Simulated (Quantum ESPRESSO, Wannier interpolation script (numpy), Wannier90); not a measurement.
# Strain and the Hall conductivities of TiAg, part 2 of 2

How sensitive is the Hall response of TiAg to the lattice?

Quantum ESPRESSO and Wannier90; PBE, plane waves, spinors with spin–orbit coupling; Wannier interpolation.

So far. Step 6 (Berry-phase sums): On the meshes from coarse to fine the spin Hall component z:xy at 300 K reads -14, -14 and -12 (hbar/e) S/cm. The value is small, and the last step changes it by about 1. Step 7 (The state with spin–orbit coupling, Quantum ESPRESSO): The run ends ferromagnetic, in the typed pattern.

## 8. Wannier90

Level of this step: PBE plane-wave DFT on spinors with spin-orbit coupling, PseudoDojo norm-conserving fully relativistic potentials; Wannier functions (Wannier90).

Wannier90 is run for this member, with no localisation steps.

w.win reads:

```
num_wann = 36
num_bands = 74
exclude_bands = 1-16
dis_win_max = 56.0
dis_froz_max = 18.66
dis_num_iter = 100
dis_conv_tol = 1e-7
dis_mix_ratio = 0.8
num_iter = 0
conv_tol = 1e-6
conv_window = 4
num_print_cycles = 50
guiding_centres = true
spinors = true
spn_formatted = true
write_u_matrices = true
begin projections
f=0.500000,0.500000,0.500000:s;p;d
f=0.000000,0.000000,0.000000:s;p;d
end projections
begin unit_cell_cart
ang
 2.96184135 0.00000000 0.00000000
 0.00000000 2.96184135 0.00000000
 0.00000000 0.00000000 3.91392000
end unit_cell_cart
begin atoms_frac
Ti 0.50000000 0.50000000 0.50000000
Ag 0.00000000 0.00000000 0.00000000
end atoms_frac
mp_grid = 5 5 4
begin kpoints
 0.0000000000 0.0000000000 0.0000000000
 0.0000000000 0.0000000000 0.2500000000
 0.0000000000 0.0000000000 0.5000000000
 ... (the rest of the uniform mesh)
end kpoints
```

The run is started by

```
$ OMP_NUM_THREADS=1 mpirun -n 4 wannier90.x w > wannier90.out
```

The program printed:

```text
[excerpt: banners, tables of k-points and intermediate centres left out]
                                    SYSTEM
                                    ------
                              Lattice Vectors (Ang)
                    a_1     2.961841   0.000000   0.000000
                    a_2     0.000000   2.961841   0.000000
                    a_3     0.000000   0.000000   3.913920
                   Unit Cell Volume:      34.33488  (Ang^3)
                        Reciprocal-Space Vectors (Ang^-1)
                    b_1     2.121378   0.000000   0.000000
[...]
 All done: wannier90 exiting
```

This step gave:

| Quantity | Value |
| --- | --- |
| gauge-invariant spread | 26.81 Å² |
| diagonal spread | 3.23e-5 Å² |
| off-diagonal spread | 19.67 Å² |
| total spread | 46.48 Å² |

Interpolated by postw90 (geninterp) along a path through the zone, the model misses the run's bands near the Fermi energy by 17 meV r.m.s. (77 meV at most).

## 9. Sums over the zone

The same sums are made on Wannier90's model.

berry.in reads:

```
seed = w
model = wannier90
reduce_mesh = true
fermi_energy = 15.65782
temperature = 300
threads = 4
electrons = 15
moments = -0.000 0.000 0.822  -0.000 -0.000 0.059
meshes = 35 35 28  70 70 56  105 105 84
outer_window = 8.01 56.0
frozen_window = 8.01 18.66
l_leaves_out = 2 5  # p shells of the metals
broadening = 0.05
plane = -0.5 -0.5 -0.0  1 0 0  0 1 0
plane_points = 61
node_window = 0.2
node_mesh = 14
```

The run is started by

```
$ python berry.py berry.in
```

The program printed:

```text
Wannier interpolation of Berry-phase quantities

 bands 74, functions 36, k-points 100 (5 5 4), neighbours 6
 states in the outer window: 68 to 72; frozen: 19 to 24
 subspace: Omega_I = 26.8119 A^2 [...]; least singular value of the projections 1.74e-01; [...]; share on the trial orbitals 0.9942
 total spread 46.4806 A^2
   n      centre (A)                     spread (A^2)
   1    1.4809    1.4809    1.9570     2.0578
   2    1.4809    1.4809    1.9570     2.1135
   3    1.4809    1.4809    1.9570     2.1932
   4    1.4809    1.4809    1.9570     2.2327
   5    1.4809    1.4809    1.9570     2.0312
   6    1.4809    1.4809    1.9570     2.1082
[...]
sums are averaged over 16 operations of the point group (8 with time reversal)
 Fermi level of the model for 15 electrons at 300 K: 15.6913 eV (+33 meV from the typed one)
 model ready after 33 s

 anomalous Hall conductivity at the Fermi level (S/cm)
   mesh            T = 0: yz          zx          xy    |  T: yz          zx          xy       seconds   points summed
   35   35   28          0.0         0.0        23.2  |         0.0         0.0        33.0      51.1     34300
   70   70   56          0.0         0.0        -5.8  |         0.0         0.0        43.1      47.2     28800
  105  105   84          0.0         0.0       104.7  |         0.0         0.0        52.3     118.7     72600
 mesh 35 35 28: spin Hall z:xy x:yz y:zx     -46.2     553.2     152.8; orbital    2807.4    2296.0    2430.8; Nernst   0.000   0.000  -0.243
 mesh 70 70 56: spin Hall z:xy x:yz y:zx     -43.5     542.7     151.1; orbital    2808.3    2312.5    2429.7; Nernst   0.000   0.000   0.259
 mesh 105 105 84: spin Hall z:xy x:yz y:zx     -43.1     532.4     155.3; orbital    2809.9    2350.9    2430.9; Nernst   0.000   0.000   0.063
 largest part removed by the averaging on the shifted mesh 35 35 28 (noise of model and mesh): ahc 7, shc 9, ohc 90

 at the Fermi level, T = 300 K: states below 15.000, density of states 2.189 /eV a cell
 anomalous Nernst conductivity yz zx xy (A/(m K)):     0.000     0.000     0.063
 plasma energies xx yy zz (eV):    5.051    5.051    5.205
 spin moment of the model (muB):    0.000    0.000    1.100
 orbital moment about the atoms (muB):   0.0000   0.0000  -0.0120
 spin Hall conductivity ((hbar/e) S/cm); rows current, columns field
   x         0.0        0.0        0.0
             0.0        0.0      532.4
             0.0     -155.3        0.0
   y         0.0        0.0     -532.4
             0.0        0.0        0.0
           155.3        0.0        0.0
   z         0.0      -43.1        0.0
            43.1        0.0        0.0
             0.0        0.0        0.0
 orbital (atom-centred) Hall conductivity ((hbar/e) S/cm); rows current, columns field
   x         0.0        0.0        0.0
             0.0        0.0     2350.9
             0.0    -2430.9        0.0
   y         0.0        0.0    -2350.9
             0.0        0.0        0.0
          2430.9        0.0        0.0
   z         0.0     2809.9        0.0
         -2809.9        0.0        0.0
             0.0        0.0        0.0
[...]
curvature map on 61 x 61 points: largest |Omega| x y z (A^2)        0.0        0.0       17.7

 touching points of neighbouring bands within 0.2 eV: 25 found (19 s; the search isn't exhaustive)
    k (fractional)              lower band  E-EF (eV)  Chern number
   0.2372   0.2372   0.2360       14      -0.170 line or unresolved
  -0.2372   0.2372   0.2360       14      -0.170 line or unresolved
   0.2372  -0.2372   0.2360       14      -0.170 line or unresolved
  -0.2372  -0.2372  -0.2360       14      -0.170 line or unresolved
   0.4036   0.1823   0.1685       15       0.024       -1
   0.1823   0.4036   0.1685       15       0.024       -1
   0.2107   0.3093   0.5000       15       0.160 line or unresolved
   0.3093   0.2107   0.5000       15       0.160 line or unresolved
   0.2288   0.2280   0.0000       14       0.154 line or unresolved
  -0.4097   0.0906   0.0000       16      -0.101 line or unresolved
   0.0906  -0.4097   0.0000       16      -0.101 line or unresolved
  -0.1823  -0.4036  -0.1685       15       0.024       +1
  -0.4036  -0.1823  -0.1685       15       0.024       +1
  -0.2372  -0.2372   0.2360       14      -0.170 line or unresolved
  -0.1924  -0.4100   0.0000       15      -0.015 line or unresolved
  -0.4100  -0.1924   0.0000       15      -0.015 line or unresolved
   0.2413  -0.2053   0.0000       14       0.137 line or unresolved
  -0.2053   0.2413   0.0000       14       0.137 line or unresolved
  -0.4036  -0.1823   0.1685       15       0.024       -1
  -0.1823  -0.4036   0.1685       15       0.024       -1
   0.2372   0.2372  -0.2360       14      -0.170 line or unresolved
  -0.2372   0.2372  -0.2360       14      -0.170 line or unresolved
   0.2372  -0.2372  -0.2360       14      -0.170 line or unresolved
   0.0126   0.2404   0.0000       14      -0.026 line or unresolved
   0.2404   0.0126   0.0000       14      -0.026 line or unresolved

 done after 278 s
```

Run time: 4.6 min. Hardware: 4 threads; peak memory 0.45 GiB.

Counting electrons on the dense mesh moves the Fermi energy by +33 meV from the typed one; the mesh and smearing of the self-consistent run and the miss of the model all enter. All sums of the script use the moved value.

The model follows the run's bands within 1.5 eV of the Fermi energy to 17 meV r.m.s. and 77 meV at worst, inside the 50 and 400 meV that were set as limits.

On the meshes from coarse to fine the Hall conductivity along the spin axis at 300 K reads 33, 43 and 52 S/cm. The last step changes it by about 18 %, so the sum is not converged.

On the meshes from coarse to fine the spin Hall component z:xy at 300 K reads -46, -44 and -43 (hbar/e) S/cm. The last step changes it by under 1 %, so at the Fermi energy the sum has settled for this model.

## 10. The other members

The remaining members follow the same steps, on meshes that follow the cell. Their meshes and the values on the three meshes of the zone sum are listed; a run whose values don't stand shows the reason.

```csv
run,SCF mesh,Wannier mesh,finest sum,net moment (μB),"Hall value where the run is magnetic, else spin Hall, on the three meshes"
volume strain +0.060,7×7×5,5×5×4,100×100×80,1.12,"50, 31, 24"
axial strain +0.040,7×7×5,5×5×3,115×115×69,1.05,the model's moment is off
volume strain -0.030,7×7×5,5×5×4,105×105×84,1.03,"16, 9, 69"
```

## 11. Trends

```csv
run,Hall conductivity along the spin axis (S/cm),spin Hall conductivity ((hbar/e) S/cm),"miss along the path near the Fermi energy, r.m.s. (eV)"
unstrained,32,-12,0.0153
axial strain -0.040,52,-43,0.0174
volume strain +0.060,24,-17,0.0146
volume strain -0.030,69,-9,0.0166
```

The runs together. The anomalous Hall conductivity by shift of the Fermi energy, zero at the neutral filling:

```csv
shift of the Fermi energy (eV),unstrained (S/cm),axial strain -0.040 (S/cm),volume strain +0.060 (S/cm),volume strain -0.030 (S/cm)
-1.4,-116,-269,-140,-164
-1.2,-278,-113,-533,-237
-1.0,-64.9,258,-91.6,-49.9
-0.8,284,253,536,256
-0.6,132,68.7,173,109
-0.4,92.3,81.7,240,51.9
-0.2,55.3,34.7,103,68.3
0.0,31.7,52.3,24.3,68.7
0.2,25.6,82.5,38.6,11.9
0.4,80.6,0.7,27.3,100
0.6,89.2,135,11.0,100
0.8,-62.7,114,-120,34.2
1.0,-9,38.9,13.4,-33.2
1.2,99.5,83.2,125,29.8
1.4,282,141,13.1,158
```

## 12. Outcome

| Quantity | Value |
| --- | --- |
| Hall conductivity along the spin axis, unstrained | 32 S/cm, in doubt |
| Hall conductivity along the spin axis, axial strain -0.040 | 52 S/cm, in doubt |
| Hall conductivity along the spin axis, volume strain +0.060 | 24 S/cm, in doubt |
| Hall conductivity along the spin axis, volume strain -0.030 | 69 S/cm, in doubt |

**Reading.** The Hall conductivity along the spin axis spans 24 to 69, but some of these values are in doubt, so no trend is shown. Atoms moved with the cell and were not relaxed. In doubt for unstrained: the Hall value (not converged in the mesh) and the spin Hall value (on the coarsest mesh the averaging over the point group removed a part that isn't small against it). In doubt for axial strain -0.040: the Hall value (not converged in the mesh). In doubt for volume strain +0.060: the Hall value (on the coarsest mesh the averaging over the point group removed a part that isn't small against it) and the spin Hall value (on the coarsest mesh the averaging over the point group removed a part that isn't small against it). In doubt for volume strain -0.030: the Hall value (not converged in the mesh) and the spin Hall value (on the coarsest mesh the averaging over the point group removed a part that isn't small against it). The net moments of the self-consistent runs, an atom, are 0.53 μB (unstrained), 0.56 μB (axial strain -0.040), 0.56 μB (volume strain +0.060), 0.53 μB (axial strain +0.040) and 0.52 μB (volume strain -0.030). The last mesh step of the sums reaches 59 S/cm, and differences under that aren't resolved. Axial strain changes the main axis by the stated share at fixed volume. Only the intrinsic part is computed; wherever there are carriers, scattering adds side-jump and skew parts of either sign. The typed magnetic state was kept; it was not shown to be the lowest, and a real sample may order otherwise.

[Logs and program files are shortened in this print: banners, set-up blocks, solver, clock and traceback lines can be left out without a mark of their own.]

[Logs are printed without paths, hosts, clocks, repeated set-up lines and the standing remarks that a program may print on its own settings, such as how far it seeks lower states.]

[Hosts, paths, dates, database ids (printed as entryN), source tags and the programs' standing remarks are cut or masked in the printed files.]

[Where a cell is said to come from a database of computed structures, the database is the Materials Project.]

[Lattice constants of own cells that a recipe calls measured were typed without a cited source.]

[This study's Quantum ESPRESSO runs used version 7.5.]
